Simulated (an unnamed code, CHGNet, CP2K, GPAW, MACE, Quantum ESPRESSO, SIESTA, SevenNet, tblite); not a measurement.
## CuH2SeO5 (P-1) (72 atoms): one structure in several programs

Aim: run CuH2SeO5 (P-1) (72 atoms) in several programs and set results side by side. A plane-wave run serves as the reference.

Calculated with the unnamed code; Kohn-Sham DFT, PBE, PAW, plane waves.

In doubt: a PseudoDojo file used here is known to give poor structures and forces (SIESTA), which bears on pressures, cells, forces and phonons.

## (1) The starting structure

The cell holds 72 atoms: 8 Cu, 16 H, 8 Se and 40 O. Its edges and angles: a = 10.251 Å, b = 11.042 Å, c = 7.464 Å, α = 104.0°, β = 106.5°, γ = 97.2°. It derives from CuH2SeO5 (P-1), repeated 2×2×1. CuH2SeO5, space group P-1, structure from the Crystallography Open Database, 2 x 2 x 1 conventional cells; every coordinate displaced by a Gaussian of 0.02 Å; bonds to H set to neutron lengths (C-H 1.089, N-H 1.015, O-H 0.983, B-H 1.19 Å) where the listed ones are shorter. Then every atom was moved at random, 0.05 Å r.m.s. a Cartesian component (hydrogen 0.6 of that).

## (2) Plane-wave reference

The PAW files are the set soft_2.

input.yaml

```yaml
crystal:
  lattice:
    - [10.2506, 0.0, 0.0]
    - [-1.37915, 10.95553, 0.0]
    - [-2.12233, -2.09052, 6.84352]
  atoms:
    - { symbol: Cu, position: [0.99268, 0.24817, 0.99933] }
    - { symbol: Cu, position: [0.2629, 0.00907, 0.51847] }
    - { symbol: H, position: [0.26603, 0.34929, 0.1829] }
    - { symbol: H, position: [0.23046, 0.16022, 0.81121] }
    [... 62 atom lines left out ...]
    - { symbol: O, position: [0.58759, 0.84122, 0.85081] }
    - { symbol: O, position: [0.92469, 0.67082, 0.15041] }
    - { symbol: O, position: [0.64104, 0.6008, 0.35769] }
    - { symbol: O, position: [0.85626, 0.89837, 0.64905] }
    - { symbol: O, position: [0.59291, 0.90487, 0.55791] }
    - { symbol: O, position: [0.89818, 0.5895, 0.46259] }
kpoints:
  mp_grid: { grid: [1, 1, 1] }
hamiltonian:
  xc: pbe
scf:
  occupations: { method: fermi_dirac, width: 0.05 }
output:
  forces: true
  eigenvalues: true
  populations: true
  stress: true
```

The run is started by

```bash
> dft run input.yaml --threads 4 --pin off --max-ram 8192MiB --backend cpu --events-out ev --progress --plain --runs-dir out
```

Numbers of over 12 decimals in the logs are rounded to 6 here.

Output:

```text
[...]
Pseudopotentials: kind: paw
Pseudopotential: Cu, paw, valence charge 19, recommended cutoff 420 eV (normal), Cu.paw
Pseudopotential: H, paw, valence charge 1, recommended cutoff 420 eV (normal), H.paw
Pseudopotential: Se, paw, valence charge 16, recommended cutoff 420 eV (normal), Se.paw
Pseudopotential: O, paw, valence charge 6, recommended cutoff 420 eV (normal), O.paw
[...]
Crystal: 72 atoms, lattice volume = 768.532 Å³
Basis set: ecut = 420 eV, 15023 PW (Γ), exchange–correlation on 144×150×100 points (8 copies of the dense FFT grid, shifted against one another)
Bands: 340, of which v1, the nominal top of the filled ones, is band 268 counted from 1 (267 counted from 0)
Symmetry: 1 space group operations
Space group: P1 (ITA 1), of the structure as read, at distance tolerance 9.2e-5 Å
k-points: 1
[...]
Initial density: superposition of atomic densities (neutral atoms: chi_scale 0, normalization atom), corrected by the library's trained network
Initial wavefunctions: pseudopotential atomic-orbital guess
[...]
SCF iter   1: F=—  HF=-119649.506071 eV  |F-HF|=—  |Δ(HF+E_count)|=         —  Δρ=1.66e-2  dr2=2.20e0  ethr=1.77e-3  ⟨swp⟩=5.0  Hψ=1286  notcnv=0  defer=46
preconditioner: auto → LDOS  [metal: Δε(μ)=0.053 eV  Ē_g=14.458 eV  σ=0.050 eV  W_gap=0.26  n_scr=214 (ndim 8)  ℏωp=26.5 eV  f_vac=0.164  D(μ)=31.83/eV (n_scr^D=262)  β→1.0]
[...]
SCF iter  17: F=—  HF=-119649.424619 eV  |F-HF|=—  |Δ(HF+E_count)|=   7.26e-9  Δρ=4.33e-6  dr2=1.32e-7  ethr=1.23e-10  ⟨swp⟩=2.0  Hψ=300  notcnv=0  defer=61
SCF iter  18: F=-119649.424619 eV  HF=-119649.424619 eV  |F-HF|=1.87e-8  |Δ(HF+E_count)|=   6.42e-9  Δρ=1.97e-6  dr2=2.53e-8  ethr=1.87e-11  ⟨swp⟩=11.0  Hψ=1599  notcnv=0
SCF 1 converged in 18 iterations: F = -119649.424619 eV  dr2 = 2.53e-8
[...]
SCF converged after 18 iterations
Free energy (F): -119649.424619 eV
Harris-Foulkes:  -119649.424619 eV  (|F-HF|=1.87e-8)
Internal energy: -119649.135258 eV  (E = F + TS)
E sigma→0 (E₀):  -119649.279939 eV
Entropy (-TS):   -0.289361 eV (-4.019 meV/atom)
Fermi energy:    5.463011 eV
--- Per-component energies (eV) ---
[...]
Σ components = -119649.424619   (vs F -119649.424619, Δ=0.00e0)
--- Forces (eV/Å), atoms counted from 1 ---
  atom   1  Cu     0.64139402     0.44933823    -0.08144834
  atom   2  Cu    -2.23873302    -1.01676309    -0.44771071
  atom   3  H      3.81338454     1.27882399    -1.04342841
  atom   4  H     -1.93407367    -0.95478619     1.11515299
[...]
atom  72  O      1.17026947     0.64076903    -0.76105169
  max |Σ_I F_I| component: 8.20e-5 eV/Å
--- Stress (GPa, compression-positive) ---
       12.754390       0.529964      -1.473142
        0.529964       4.521077      -0.671593
       -1.473143      -0.671593       8.260160
  P = ⅓ Tr σ = 8.5119 GPa (85.119 kbar)
--- Band table (eV) ---
  k-point 0: bands = ["-106.9008", "-106.8115", "-106.6770", "-106.5407", [... 324 levels ...], "15.3875", "15.5625", "15.6859", "15.7060", "15.7502", "15.8571", "15.8709", "15.9822", "16.0910", "16.1408", "16.1807", "16.2943"]
--- Löwdin populations: 72 sites ---
  site symbol       q [e]
     0     Cu     17.8575
     1     Cu     17.8405
     2      H      0.5970
[...]
71      O      6.7776
  spilling = 0.007753 (of n_electrons = 536.000000)
```

Run time: 11 s. Hardware: 4 threads of Arm Neoverse V2, shared host; peak memory 1.1 GiB.

In the SCF lines HF is the Harris–Foulkes energy and dr2 the Hartree energy of the density residual, in eV; the loop may stop once dr2 is under the threshold and the program's other checks hold. Hψ counts applications of the Hamiltonian.

Numbers from this run:

```yaml
free_energy: -119649.4246 eV
free_energy_per_atom: -1661.7976 eV/atom
scf_cycles: 18
pressure: 8.512 GPa
r_m_s_force_component: 2.013 eV/Å
longest_force: 10.76 eV/Å
fermi_energy: 5.463 eV
levels_partly_filled_by_over_2_per_cent: 7
spilling_of_the_projection: 0.007753
```

Length of the force by element:

```csv
element,coordination,atoms,mean length of the force (eV/Å),spread,least,most
Cu,all,8,1.58,0.959,0.582,3.45
H,all,16,2.08,1.59,0.186,6.01
O,all,40,2.71,2.27,0.525,9.30
Se,all,8,4.72,2.72,2.22,10.8
```

Löwdin charges by element (they lack the spilled electrons, 0.058 e an atom on average):

```csv
element,coordination,atoms,mean charge (e),spread,least,most
Cu,all,8,1.17,0.0427,1.10,1.25
H,all,16,0.399,0.0125,0.378,0.420
O,all,40,-0.744,0.0452,-0.804,-0.644
Se,all,8,2.28,0.0871,2.12,2.43
```

The levels nearest the highest filled one (over half full), pooled over k-points and spins:

```csv
level less the highest filled one (eV),occupation
-0.44,2
-0.33,2.00
-0.119,1.91
-0.0958,1.86
-0.0581,1.72
0,1.31
0.0608,0.725
0.116,0.317
0.159,0.149
0.289,0.012
1.82,0
2.50,0
```

The run ends at a pressure of 8.51 GPa, with forces up to 11 eV/Å.

## (3) The other programs

The programs:
- CHGNet: machine-learned potential, published weights.
- CP2K 2026.2: Gaussian basis with GTH pseudopotentials and a plane-wave density; labels give functional, basis (MOLOPT sets; SR short-range, UZH the newer set with its own potentials), grid cutoff/relative cutoff and solver (OT: orbital transformation; TRS4, TC2, SIGN: linear-scaling purification with its sparsity filter), or its built-in tight binding.
- GPAW 26.7.0: PAW with atomic orbitals (LCAO), plane waves or a real-space grid of spacing h.
- MACE: machine-learned potential, published weights.
- Quantum ESPRESSO 7.5: plane waves; labels (QE) give functional, pseudopotential set and cutoffs of waves/density.
- SIESTA 5.4.2: numerical atomic orbitals, whose automatically made sets are far from complete, with PseudoDojo norm-conserving potentials that we converted to its format (checked against plane waves on the same files for H, C, O, Si, Ge and Ca alone); labels give functional, basis size, energy shift and mesh cutoff.
- SevenNet: machine-learned potential, published weights.
- tblite 0.8.0: extended tight binding, driven from Python.

All use the same cell and atoms; the electronic-structure runs use the same k-mesh, and an electronic temperature of 580 K (0.05 eV) where levels are smeared.

Differences are against the plane-wave reference, forces as r.m.s. over components; share is that over the reference's r.m.s. force, slope the least-squares factor from reference forces to these. Total energies of different programs have different zeros and aren't compared.

```csv
run,"Δ force, r.m.s. (meV/Å)",share (%),slope,Δ pressure (GPa),cores,CPU time,memory (GiB)
reference,-,-,-,-,4,39 s,1.1
CHGNet 0.3.0 potential,242,12.0,1.046,0.615,1,-,-
"CP2K PBE, DZVP-MOLOPT-SR, 1120/50 Ry, diagonalisation",287,14.2,1.056,3.56,2,-,-
"CP2K PBE, DZVP-MOLOPT-SR, 560/50 Ry, diagonalisation (coarse)",288,14.3,1.056,3.56,2,-,-
"CP2K PBE, DZVP-MOLOPT-SR, 800/50 Ry, diagonalisation",287,14.2,1.056,3.56,4,-,-
"CP2K PBE, DZVP-UZH, 800/50 Ry, diagonalisation",328,16.3,1.074,3.77,4,-,-
"CP2K PBE, SZV-MOLOPT-SR, 800/50 Ry, diagonalisation (coarse)",2956,147,1.649,29.0,2,-,-
"GPAW PBE, LCAO dzp, h 0.18 Å",493,24.5,1.143,-,1,-,-
"GPAW PBE, LCAO dzp, h 0.18 Å, other mixer settings",495,24.6,1.143,-,2,-,-
"GPAW PBE, LCAO dzp, h 0.25 Å (coarse)",753,37.4,1.133,-,1,-,-
MACE MP-0b3 medium potential,178,8.86,1.058,0.499,1,-,-
"QE PBE, sssp-1.3.0-efficiency, 35/280 Ry (coarse)",82.8,4.11,1.030,-12.1,2,-,-
"QE PBE, sssp-1.3.0-efficiency, 60/480 Ry",56.6,2.81,1.023,0.0284,4,-,-
"SIESTA PBE, DZP, shift 0.01 Ry, mesh 500 Ry",1134,56.4,1.193,8.74,2,-,-
"SIESTA PBE, DZP, shift 0.02 Ry, mesh 500 Ry",1010,50.2,1.186,1.14,2,-,-
"SIESTA PBE, SZP, shift 0.01 Ry, mesh 500 Ry (coarse)",1883,93.6,1.384,12.9,2,-,-
SevenNet l3i5 potential,167,8.28,1.048,0.495,1,-,-
tblite GFN1-xTB,1213,60.3,0.656,-10.2,1,-,-
```

Rows marked coarse were listed beforehand as settings not expected to be converged; some can still land near the reference.

CPU time is summed over cores on a shared host, where runs went side by side, so it is rough. Symmetry, cutoffs, thresholds, outputs and thread counts weren't matched or tuned between programs.

Runs without a result: CP2K PBE+rVV10L, DZVP-MOLOPT-SR, 800/50 Ry, diagonalisation (stopped at the start: CPASSERT failed).

Mean charges by element (e), by run and scheme:

```csv
run,scheme,Cu,H,Se,O
reference,Löwdin,+1.17,+0.40,+2.28,-0.74
"CP2K PBE, DZVP-MOLOPT-SR, 1120/50 Ry, diagonalisation",Mulliken,+0.43,+0.16,+0.93,-0.34
"CP2K PBE, DZVP-MOLOPT-SR, 1120/50 Ry, diagonalisation",Hirshfeld,+0.45,+0.10,+0.61,-0.25
"CP2K PBE, DZVP-MOLOPT-SR, 560/50 Ry, diagonalisation",Mulliken,+0.43,+0.16,+0.93,-0.34
"CP2K PBE, DZVP-MOLOPT-SR, 560/50 Ry, diagonalisation",Hirshfeld,+0.45,+0.10,+0.61,-0.25
"CP2K PBE, DZVP-MOLOPT-SR, 800/50 Ry, diagonalisation",Mulliken,+0.43,+0.16,+0.93,-0.34
"CP2K PBE, DZVP-MOLOPT-SR, 800/50 Ry, diagonalisation",Hirshfeld,+0.45,+0.10,+0.61,-0.25
"CP2K PBE, DZVP-UZH, 800/50 Ry, diagonalisation",Mulliken,+0.60,+0.34,+1.05,-0.46
"CP2K PBE, DZVP-UZH, 800/50 Ry, diagonalisation",Hirshfeld,+0.27,+0.11,+0.62,-0.22
"SIESTA PBE, DZP, shift 0.01 Ry, mesh 500 Ry",Hirshfeld,+0.62,+0.06,+0.65,-0.28
"SIESTA PBE, DZP, shift 0.02 Ry, mesh 500 Ry",Hirshfeld,+0.65,+0.04,+0.62,-0.27
tblite GFN1-xTB,Mulliken,+0.72,+0.40,+0.73,-0.45
```

The reference's Löwdin charges lack the electrons that the projection spills, 0.058 e an atom on average.

Within one program, basis, potentials and functional, energies share a zero. Each run against its twin at the usual cutoff or grid and solver:

```csv
run,twin,Δ energy (meV/atom),"Δ force, r.m.s. (meV/Å)"
"CP2K PBE, DZVP-MOLOPT-SR, 1120/50 Ry, diagonalisation","DZVP-MOLOPT-SR, 800/50 Ry, diagonalisation",9.0e-4,3.59
"CP2K PBE, DZVP-MOLOPT-SR, 560/50 Ry, diagonalisation","DZVP-MOLOPT-SR, 800/50 Ry, diagonalisation",-0.0415,27.1
"GPAW PBE, LCAO dzp, h 0.18 Å, other mixer settings","LCAO dzp, h 0.18 Å",3.0e-4,4.28
"GPAW PBE, LCAO dzp, h 0.25 Å","LCAO dzp, h 0.18 Å",589,583
"QE PBE, sssp-1.3.0-efficiency, 35/280 Ry","sssp-1.3.0-efficiency, 60/480 Ry",128,44.6
```

## (4) Results

| Item | Value |
| --- | --- |
| reference r.m.s. force component | 2.01 eV/Å |
| nearest in forces | QE PBE, sssp-1.3.0-efficiency, 60/480 Ry, 2.8 % |
| farthest in forces | CP2K PBE, SZV-MOLOPT-SR, 800/50 Ry, diagonalisation (coarse), 147 % |

**Reading.** PBE on plane waves or a grid with other potentials, cutoffs or grids, coarse settings apart, differs from the reference by 2.8 % (QE PBE, sssp-1.3.0-efficiency, 60/480 Ry) of the r.m.s. force; this holds the reference's own error, so differences of a few per cent don't tell which side is nearer the exact PBE result (QE's 60 Ry are 816 eV, against the reference's 420 eV). The PBE runs in local orbitals, coarse settings apart, differ by 14 % (CP2K PBE, DZVP-MOLOPT-SR, 800/50 Ry, diagonalisation) to 56 % (SIESTA PBE, DZP, shift 0.01 Ry, mesh 500 Ry); basis, grid and potentials can all enter. Tight binding differs by 60 % (tblite GFN1-xTB); it is another model, with fitted parameters of its own, and the xTB methods hold dispersion. Machine-learned potentials differ by 8.3 % (SevenNet l3i5 potential) to 12 % (CHGNet 0.3.0 potential); they were trained on other programs' data. Runs with settings chosen to be coarse differ by 4.1 % (QE PBE, sssp-1.3.0-efficiency, 35/280 Ry) to 147 % (CP2K PBE, SZV-MOLOPT-SR, 800/50 Ry, diagonalisation), their programs' other errors included. The tblite GFN1-xTB pressure misses by -10.2 GPa. GPAW PBE, LCAO dzp, h 0.18 Å, other mixer settings stiffens the forces by a factor of 1.14 while following their directions (correlation 0.985); the slopes of the 3 GPAW runs lie between 1.13 and 1.14. In pressure, CP2K PBE, SZV-MOLOPT-SR, 800/50 Ry, diagonalisation misses by +29.0 GPa, at the same functional. Charges hang on model, scheme and program or settings: among these rows the mean for Se runs from +0.61 to +2.28 e. In the reference: 7 levels are partly filled by over 2 % (at Γ alone), and the list of levels jumps by 1.5 eV between +0.29 and +1.82 eV: the Fermi level sits among few, sparse states, as in an open d or f shell, at a band edge, among defect levels or in a metal whose levels bunch into shells on a coarse mesh. In the reference: mean Löwdin charges: Cu +1.17, H +0.40, O -0.74, Se +2.28 e (they miss 0.78 % of the electrons, so they add up to more than the cell's charge). Periodic xTB results under one method name differ between programs and library versions. With short bonds to hydrogen, sets of potentials differ among themselves by several per cent in forces even at converged cutoffs, so the reference isn't exact here either. The potentials hold different valence shells: 536 electrons in the reference, 392 in GPAW, 392 in CP2K with DZVP-UZH and 392 in Quantum ESPRESSO with SSSP; this bears on differences. A potential file of the SIESTA runs is in doubt, which bears on their forces and pressure. Machine-learned potentials mimic data converged in k, so the reference's own k-point error enters their differences. The reference's stress is far from hydrostatic: its diagonal is 12.8, 4.5, 8.3 GPa, compression counted positive. The published positions, changed by the recipe (random displacements or longer bonds to H), lie far from the minimum at this level of theory. The reference's pressure of 8.5 GPa belongs to a cell and atoms that aren't relaxed at this level. The runs have no spin polarisation, so moments on Cu can't form, and no Hubbard term. The electronic-structure runs sample only Γ, in a cell whose shortest periodic width is 7 Å, which is coarse for a cell with partly filled levels.

[Also dropped from logs without a mark: logging warnings of Python, and SIESTA's first energy breakdown and zero terms.]

[Logs are printed without paths, hosts, clocks, repeated set-up lines and the standing remarks that a program may print on its own settings, such as how far it seeks lower states.]

[Hosts, paths, dates, database ids (printed as entryN), source tags and the programs' standing remarks are cut or masked in the printed files.]
